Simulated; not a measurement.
# TiBrO: which magnetic order is lowest

Aim: find out whether TiBrO carries moments, and which collinear order costs least.

Program: an electronic-structure code. Level of theory: PBEsol with U = 3 eV on Ti d; plane-wave spin-polarised DFT, collinear, default PAW files, self-consistent single point. Results are calculated unless marked as measured.

Report form: the programs' logs are mostly left out.

## (1) The structure

It takes space group Pmmn (No. 59, orthorhombic). The conventional cell has a = 3.487 Å, b = 3.787 Å, c = 8.529 Å, α = 90.00°, β = 90.00°, γ = 90.00°. Nearest to Ti lie 4 O at 1.95 to 2.24 Å and 2 Br at 2.54 Å. Nearest to Br lie 2 Ti at 2.54 Å. O has 4 Ti at 1.95 to 2.24 Å nearest. Farther neighbours and most contacts between anions are not listed.

Structure file:

```cif
data_structure
_symmetry_space_group_name_H-M 'Pmmn:1'
_symmetry_Int_Tables_number 59
_cell_length_a 3.4870
_cell_length_b 3.7870
_cell_length_c 8.5290
_cell_angle_alpha 90.000
_cell_angle_beta 90.000
_cell_angle_gamma 90.000
_cell_volume 112.63
loop_
_atom_site_label
_atom_site_type_symbol
_atom_site_symmetry_multiplicity
_atom_site_Wyckoff_symbol
_atom_site_fract_x
_atom_site_fract_y
_atom_site_fract_z
_atom_site_occupancy
Ti1 Ti 2 b 0.00000 0.50000 0.11080 1
Br1 Br 2 a 0.50000 0.50000 0.32800 1
O1 O 2 a 0.50000 0.50000 0.94500 1
```

## (2) Run 1 (ferro ++)

The first start has every moment pointing the same way.

The input, input.yaml:

```yaml
crystal:
  lattice:
    - [3.487, 0.0, 0.0]
    - [0.0, 3.787, 0.0]
    - [0.0, 0.0, 8.529]
  atoms:
    - { symbol: Ti, position: [0.0, 0.5, 0.1108], spin: 1.0 }
    - { symbol: Ti, position: [0.5, 0.0, 0.8892], spin: 1.0 }
    - { symbol: Br, position: [0.5, 0.5, 0.328] }
    - { symbol: Br, position: [0.0, 0.0, 0.672] }
    - { symbol: O, position: [0.5, 0.5, 0.945] }
    - { symbol: O, position: [0.0, 0.0, 0.055] }
magnetization:
  spin_polarized: true
kpoints:
  mp_grid: { grid: [10, 8, 4] }
hamiltonian:
  xc: pbesol
  hubbard:
    sites: [{ species: Ti, l: d, u_eff: 3.0 }]
    projectors: ortho-atomic
scf:
  occupations: { method: fermi_dirac, width: 0.02 }
checkpoint:
  write: ground.run
  compress: false
  write_wavefunctions: false
  write_every: 100000
output:
  write_density: true
  write_potential: true
  elf: true
  volumetric_format: npy
```

Command:

```bash
> dft run input.yaml --threads 4 --pin off --max-ram 15360MiB --backend cpu --events-out ev --progress --plain --runs-dir out
```

The job ended after 2 min (4 threads of Arm Neoverse V1, shared host; peak memory 2.2 GiB; 7.7 min of CPU time).

Site moment by atom:

```
atom  site moment (μB)
 Ti1             0.684
 Ti2             0.684
 Br3            -0.008
 Br4            -0.008
  O5            -0.019
  O6            -0.019
```

The run ends ferromagnetic, with moments up to 0.684 μB.

Spin density in the ac plane at fractional y = 0.000, with atoms of Ti and Br and O within 0.2 Å of it.

Values in e/Å³, 24 rows by 14 columns, each cell a mean:
```
 0.00  0.00  0.01  0.01  0.01  0.08  0.43  0.70  0.34  0.05  0.01  0.01  0.01  0.00
 0.01  0.02  0.04  0.11  0.23  0.34  0.59  0.82  0.52  0.32  0.20  0.09  0.04  0.01
 0.01  0.03  0.07  0.19  0.50  0.69  0.75  0.84  0.73  0.68  0.41  0.14  0.06  0.02
 0.01  0.02  0.04  0.09  0.14  0.22  0.55  0.84  0.47  0.20  0.13  0.07  0.04  0.02
 0.00  0.01  0.01  0.01  0.01  0.08  0.36  0.57  0.29  0.05  0.01  0.01  0.01  0.00
-0.01 -0.01  0.00  0.01  0.02  0.05  0.10  0.13  0.09  0.04  0.01  0.00  0.00 -0.01
-0.01  0.00  0.00  0.00  0.01  0.02  0.03  0.04  0.03  0.02  0.01  0.00  0.00  0.00
 0.00  0.00  0.00  0.00  0.00  0.00  0.01  0.01  0.01  0.00  0.00  0.00  0.00  0.00
 0.00  0.00  0.00  0.00  0.00  0.00  0.00  0.00  0.00  0.00  0.00  0.00  0.00  0.00
 0.00  0.00  0.00  0.00  0.00  0.00  0.00  0.00  0.00  0.00  0.00  0.00  0.00  0.00
 0.00  0.00  0.00  0.00  0.00  0.00  0.00  0.00  0.00  0.00  0.00  0.00  0.00  0.00
 0.00  0.00  0.00  0.00  0.00  0.00  0.00  0.00  0.00  0.00  0.00  0.00  0.00  0.00
 0.00  0.00  0.00  0.00  0.00  0.00  0.00  0.00  0.00  0.00  0.00  0.00  0.00  0.00
 0.00  0.00  0.00  0.00  0.00  0.00  0.00  0.00  0.00  0.00  0.00  0.00  0.00  0.00
 0.00  0.00  0.00  0.00  0.00  0.00  0.00  0.00  0.00  0.00  0.00  0.00  0.00  0.00
 0.00  0.00  0.00  0.00  0.00  0.00  0.00  0.00  0.00  0.00  0.00  0.00  0.00  0.00
 0.00  0.00  0.00  0.00  0.00  0.00  0.00  0.00  0.00  0.00  0.00  0.00  0.00  0.00
 0.00  0.00  0.00  0.00  0.00  0.00  0.00  0.00  0.00  0.00  0.00  0.00  0.00  0.00
 0.00  0.00  0.00  0.00  0.00  0.00  0.00  0.00  0.00  0.00  0.00  0.00  0.00  0.00
 0.00  0.00  0.00  0.00  0.00  0.00  0.00  0.00  0.00  0.00  0.00  0.00  0.00  0.00
 0.01  0.00  0.00  0.00  0.00  0.00  0.00  0.00  0.00  0.00  0.00  0.00  0.00  0.01
 0.01 -0.01 -0.01  0.00  0.00  0.01  0.01  0.01  0.01  0.01  0.00 -0.01 -0.01 -0.01
-0.02 -0.03 -0.02  0.00  0.01  0.02  0.04  0.05  0.04  0.02  0.01  0.00 -0.02 -0.03
 0.00  0.00  0.00  0.00  0.02  0.06  0.13  0.18  0.12  0.05  0.01  0.00  0.00  0.00
```
Columns run along a (3.5 Å), rows up along c (8.5 Å). Atoms in or near the plane, at fractional coordinates: Ti at (0.50, 0.89), Br at (0.00, 0.67), O at (0.00, 0.06).

Valence density in the ac plane at fractional y = 0.000, with atoms of Ti and Br and O within 0.2 Å of it. It is the smooth field of the valence electrons, not physical close to the nuclei.

Ten steps, logarithmic in the rise over the least value, from '_' (0.01 × 1e0 e/Å³) to '@' (9.80 × 1e0 e/Å³), each cell a mean:
```
++====----++####**++----====
::::::--**%%@@@@@@##++--::::
....::--**%%@@@@@@%%**--::..
::::::--++##%%@@%%##==--::::
----------==****++==--------
++++====----::--::----==++++
==++++++--::::..::--==++++==
::==++++==::....::--==++++--
====++==--::......::==++++==
++++==--::..____....--====++
------::..__________..::----
........______________......
____________________________
____________________________
____________________________
____________________________
____________________________
____________________________
..__________________________
::::::..______________..::::
**++==::..__________..--==++
%%%%**==::..______..::==**%%
@@%%##==--........::--++##%%
%%##**==--::------::--==**##
```
Columns run along a (3.5 Å), rows up along c (8.5 Å). Atoms in or near the plane, at fractional coordinates: Ti at (0.50, 0.89), Br at (0.00, 0.67), O at (0.00, 0.06).

ELF in the ac plane at fractional y = 0.000, with atoms of Ti and Br and O within 0.2 Å of it. It is the smooth field of the valence electrons, not physical close to the nuclei.

Ten even steps from '0' (0.00) to '9' (0.87), each cell a mean:
```
88621378631368
33225654564223
11147720377311
43224555653223
88741267522578
89996322237998
13898521369973
00599621379940
13798620269962
89998410158999
99985200026899
77531000002467
22100000000012
00000000000000
00000000000000
00000000000000
00000000000000
00000000000000
21000000000011
76420000001356
99863100013689
78985200026898
36885211126985
78972134213898
```
Columns run along a (3.5 Å), rows up along c (8.5 Å). Atoms in or near the plane, at fractional coordinates: Ti at (0.50, 0.89), Br at (0.00, 0.67), O at (0.00, 0.06).

## (3) Run 2 (antiferro +−)

Opposed moments come next; the k mesh has the same density, so that energies compare.

To compare like with like, the orbital state of the lowest run so far is carried over.

The input, input.yaml:

```yaml
crystal:
  lattice:
    - [3.487, 0.0, 0.0]
    - [0.0, 3.787, 0.0]
    - [0.0, 0.0, 8.529]
  atoms:
    - { symbol: Ti, position: [0.0, 0.5, 0.1108], spin: 1.0 }
    - { symbol: Ti, position: [0.5, 0.0, 0.8892], spin: -1.0 }
    - { symbol: Br, position: [0.5, 0.5, 0.328] }
    - { symbol: Br, position: [0.0, 0.0, 0.672] }
    - { symbol: O, position: [0.5, 0.5, 0.945] }
    - { symbol: O, position: [0.0, 0.0, 0.055] }
magnetization:
  spin_polarized: true
kpoints:
  mp_grid: { grid: [10, 8, 4] }
hamiltonian:
  xc: pbesol
  hubbard:
    occupation_matrices:
      a0_more:
        matrix:
          - [0.8383, 0.0, 0.0, -0.2963, 0.0]
          - [0.0, 0.2157, 0.0, 0.0, 0.0]
          - [0.0, 0.0, 0.1357, 0.0, 0.0]
          - [-0.2963, 0.0, 0.0, 0.4087, 0.0]
          - [0.0, 0.0, 0.0, 0.0, 0.1151]
      a0_less:
        matrix:
          - [0.095, 0.0, 0.0, 0.0684, 0.0]
          - [0.0, 0.1967, 0.0, 0.0, 0.0]
          - [0.0, 0.0, 0.1156, 0.0, 0.0]
          - [0.0684, 0.0, 0.0, 0.1922, 0.0]
          - [0.0, 0.0, 0.0, 0.0, 0.1017]
      a1_more:
        matrix:
          - [0.8383, 0.0, 0.0, -0.2963, 0.0]
          - [0.0, 0.2157, 0.0, 0.0, 0.0]
          - [0.0, 0.0, 0.1357, 0.0, 0.0]
          - [-0.2963, 0.0, 0.0, 0.4087, 0.0]
          - [0.0, 0.0, 0.0, 0.0, 0.1151]
      a1_less:
        matrix:
          - [0.095, 0.0, 0.0, 0.0684, 0.0]
          - [0.0, 0.1967, 0.0, 0.0, 0.0]
          - [0.0, 0.0, 0.1156, 0.0, 0.0]
          - [0.0684, 0.0, 0.0, 0.1922, 0.0]
          - [0.0, 0.0, 0.0, 0.0, 0.1017]
    sites:
      - { site: 0, l: d, u_eff: 3.0, starting_ns: [{ spin: up, occupation_matrix: a0_more }, { spin: down, occupation_matrix: a0_less }] }
      - { site: 1, l: d, u_eff: 3.0, starting_ns: [{ spin: up, occupation_matrix: a1_less }, { spin: down, occupation_matrix: a1_more }] }
    projectors: ortho-atomic
scf:
  occupations: { method: fermi_dirac, width: 0.02 }
  lower_state_search: "off"
checkpoint:
  write: ground.run
  compress: false
  write_wavefunctions: false
  write_every: 100000
```

It took 27 s on 4 threads; peak memory 0.85 GiB.

Site moment by atom:

| atom | site moment (μB) |
| --- | --- |
| Ti1 | 0.679 |
| Ti2 | -0.679 |
| Br3 | -0.007 |
| Br4 | 0.007 |
| O5 | 0.030 |
| O6 | -0.030 |

The run ends antiferromagnetic, with moments up to 0.679 μB, 0.484 meV an atom above the first run in free energy.

## (4) Order 3, typed as antiferro q=(1/2,0,0) +−+−

Wavevectors q are in fractions of the reciprocal vectors of the first cell as typed.

The shells start from the occupation matrices of the lowest run so far, in the hope that the orders share one orbital state.

This order needs a doubled cell of 12 atoms.

Edit input.yaml of step 3 so:

```diff
@@ -2,3 +2,3 @@
   lattice:
-    - [3.487, 0.0, 0.0]
+    - [6.974, 0.0, 0.0]
     - [0.0, 3.787, 0.0]
@@ -7,7 +7,13 @@
     - { symbol: Ti, position: [0.0, 0.5, 0.1108], spin: 1.0 }
-    - { symbol: Ti, position: [0.5, 0.0, 0.8892], spin: -1.0 }
-    - { symbol: Br, position: [0.5, 0.5, 0.328] }
+    - { symbol: Ti, position: [0.5, 0.5, 0.1108], spin: -1.0 }
+    - { symbol: Ti, position: [0.25, 0.0, 0.8892], spin: 1.0 }
+    - { symbol: Ti, position: [0.75, 0.0, 0.8892], spin: -1.0 }
+    - { symbol: Br, position: [0.25, 0.5, 0.328] }
+    - { symbol: Br, position: [0.75, 0.5, 0.328] }
     - { symbol: Br, position: [0.0, 0.0, 0.672] }
-    - { symbol: O, position: [0.5, 0.5, 0.945] }
+    - { symbol: Br, position: [0.5, 0.0, 0.672] }
+    - { symbol: O, position: [0.25, 0.5, 0.945] }
+    - { symbol: O, position: [0.75, 0.5, 0.945] }
     - { symbol: O, position: [0.0, 0.0, 0.055] }
+    - { symbol: O, position: [0.5, 0.0, 0.055] }
 magnetization:
@@ -15,3 +21,3 @@
 kpoints:
-  mp_grid: { grid: [10, 8, 4] }
+  mp_grid: { grid: [5, 8, 4] }
 hamiltonian:
@@ -50,3 +56,5 @@
       - { site: 0, l: d, u_eff: 3.0, starting_ns: [{ spin: up, occupation_matrix: a0_more }, { spin: down, occupation_matrix: a0_less }] }
-      - { site: 1, l: d, u_eff: 3.0, starting_ns: [{ spin: up, occupation_matrix: a1_less }, { spin: down, occupation_matrix: a1_more }] }
+      - { site: 1, l: d, u_eff: 3.0, starting_ns: [{ spin: up, occupation_matrix: a0_less }, { spin: down, occupation_matrix: a0_more }] }
+      - { site: 2, l: d, u_eff: 3.0, starting_ns: [{ spin: up, occupation_matrix: a1_more }, { spin: down, occupation_matrix: a1_less }] }
+      - { site: 3, l: d, u_eff: 3.0, starting_ns: [{ spin: up, occupation_matrix: a1_less }, { spin: down, occupation_matrix: a1_more }] }
     projectors: ortho-atomic
```

Elapsed: 30 s, on 4 threads; peak memory 1.6 GiB.

Site moment by atom:

| atom | site moment (μB) |
| --- | --- |
| Ti1 | 0.668 |
| Ti2 | -0.668 |
| Ti3 | 0.668 |
| Ti4 | -0.668 |
| Br5 | 0.001 |
| Br6 | -0.001 |
| Br7 | 0.001 |
| Br8 | -0.001 |
| O9 | -0.023 |
| O10 | 0.023 |
| O11 | -0.023 |
| O12 | 0.023 |

The run ends antiferromagnetic, with moments up to 0.668 μB, 5.91 meV an atom below the first run in free energy.

## (5) Order 4, typed as antiferro q=(1/2,1/2,0) +−+−

The density is converged from the given moments; the state reached depends on that start.

To compare like with like, the orbital state of the lowest run so far is carried over.

This order needs a doubled cell of 12 atoms.

This run holds the same structure in another cell (b 3.787 → 5.148 Å, γ 90.0 → 47.4°).

The input, input.yaml:

```yaml
crystal:
  lattice:
    - [6.974, 0.0, 0.0]
    - [3.487, 3.787, 0.0]
    - [0.0, 0.0, 8.529]
  atoms:
    - { symbol: Ti, position: [0.75, 0.5, 0.1108], spin: 1.0 }
    - { symbol: Ti, position: [0.25, 0.5, 0.1108], spin: -1.0 }
    - { symbol: Ti, position: [0.25, 0.0, 0.8892], spin: 1.0 }
    - { symbol: Ti, position: [0.75, 0.0, 0.8892], spin: -1.0 }
    - { symbol: Br, position: [0.0, 0.5, 0.328] }
    - { symbol: Br, position: [0.5, 0.5, 0.328] }
    - { symbol: Br, position: [0.0, 0.0, 0.672] }
    - { symbol: Br, position: [0.5, 0.0, 0.672] }
    - { symbol: O, position: [0.0, 0.5, 0.945] }
    - { symbol: O, position: [0.5, 0.5, 0.945] }
    - { symbol: O, position: [0.0, 0.0, 0.055] }
    - { symbol: O, position: [0.5, 0.0, 0.055] }
magnetization:
  spin_polarized: true
kpoints:
  mp_grid: { grid: [6, 8, 4] }
hamiltonian:
  xc: pbesol
  hubbard:
    occupation_matrices:
      a0_more:
        matrix:
          - [0.8395, -0.0026, 0.0, -0.2906, 0.0]
          - [-0.0026, 0.2169, 0.0, 0.0007, 0.0]
          - [0.0, 0.0, 0.1334, 0.0, 0.0]
          - [-0.2906, 0.0007, 0.0, 0.3978, 0.0]
          - [0.0, 0.0, 0.0, 0.0, 0.1164]
      a0_less:
        matrix:
          - [0.1016, 0.0002, 0.0, 0.0714, 0.0]
          - [0.0002, 0.1977, 0.0, 0.0005, 0.0]
          - [0.0, 0.0, 0.1182, 0.0, 0.0]
          - [0.0714, 0.0005, 0.0, 0.1932, 0.0]
          - [0.0, 0.0, 0.0, 0.0, 0.1018]
      a1_more:
        matrix:
          - [0.8395, -0.0026, 0.0, -0.2906, 0.0]
          - [-0.0026, 0.2169, 0.0, 0.0007, 0.0]
          - [0.0, 0.0, 0.1334, 0.0, 0.0]
          - [-0.2906, 0.0007, 0.0, 0.3978, 0.0]
          - [0.0, 0.0, 0.0, 0.0, 0.1164]
      a1_less:
        matrix:
          - [0.1016, 0.0002, 0.0, 0.0714, 0.0]
          - [0.0002, 0.1977, 0.0, 0.0005, 0.0]
          - [0.0, 0.0, 0.1182, 0.0, 0.0]
          - [0.0714, 0.0005, 0.0, 0.1932, 0.0]
          - [0.0, 0.0, 0.0, 0.0, 0.1018]
    sites:
      - { site: 0, l: d, u_eff: 3.0, starting_ns: [{ spin: up, occupation_matrix: a0_more }, { spin: down, occupation_matrix: a0_less }] }
      - { site: 1, l: d, u_eff: 3.0, starting_ns: [{ spin: up, occupation_matrix: a0_less }, { spin: down, occupation_matrix: a0_more }] }
      - { site: 2, l: d, u_eff: 3.0, starting_ns: [{ spin: up, occupation_matrix: a1_more }, { spin: down, occupation_matrix: a1_less }] }
      - { site: 3, l: d, u_eff: 3.0, starting_ns: [{ spin: up, occupation_matrix: a1_less }, { spin: down, occupation_matrix: a1_more }] }
    projectors: ortho-atomic
scf:
  occupations: { method: fermi_dirac, width: 0.02 }
  lower_state_search: "off"
checkpoint:
  write: ground.run
  compress: false
  write_wavefunctions: false
  write_every: 100000
```

Elapsed: 44 s, on 4 threads; peak memory 2.4 GiB.

The run ends antiferromagnetic, with moments up to 0.667 μB, 5.77 meV an atom below the first run in free energy.

[end of part 1 of 2]

[Logs and program files are shortened in this print: banners, set-up blocks, solver, clock and traceback lines can be left out without a mark of their own.]

[Logs are printed without paths, hosts, clocks, repeated set-up lines and the standing remarks that a program may print on its own settings, such as how far it seeks lower states.]

[Hosts, paths, dates, database ids (printed as entryN), source tags and the programs' standing remarks are cut or masked in the printed files.]

[Where a cell is said to come from a database of computed structures, the database is the Materials Project.]
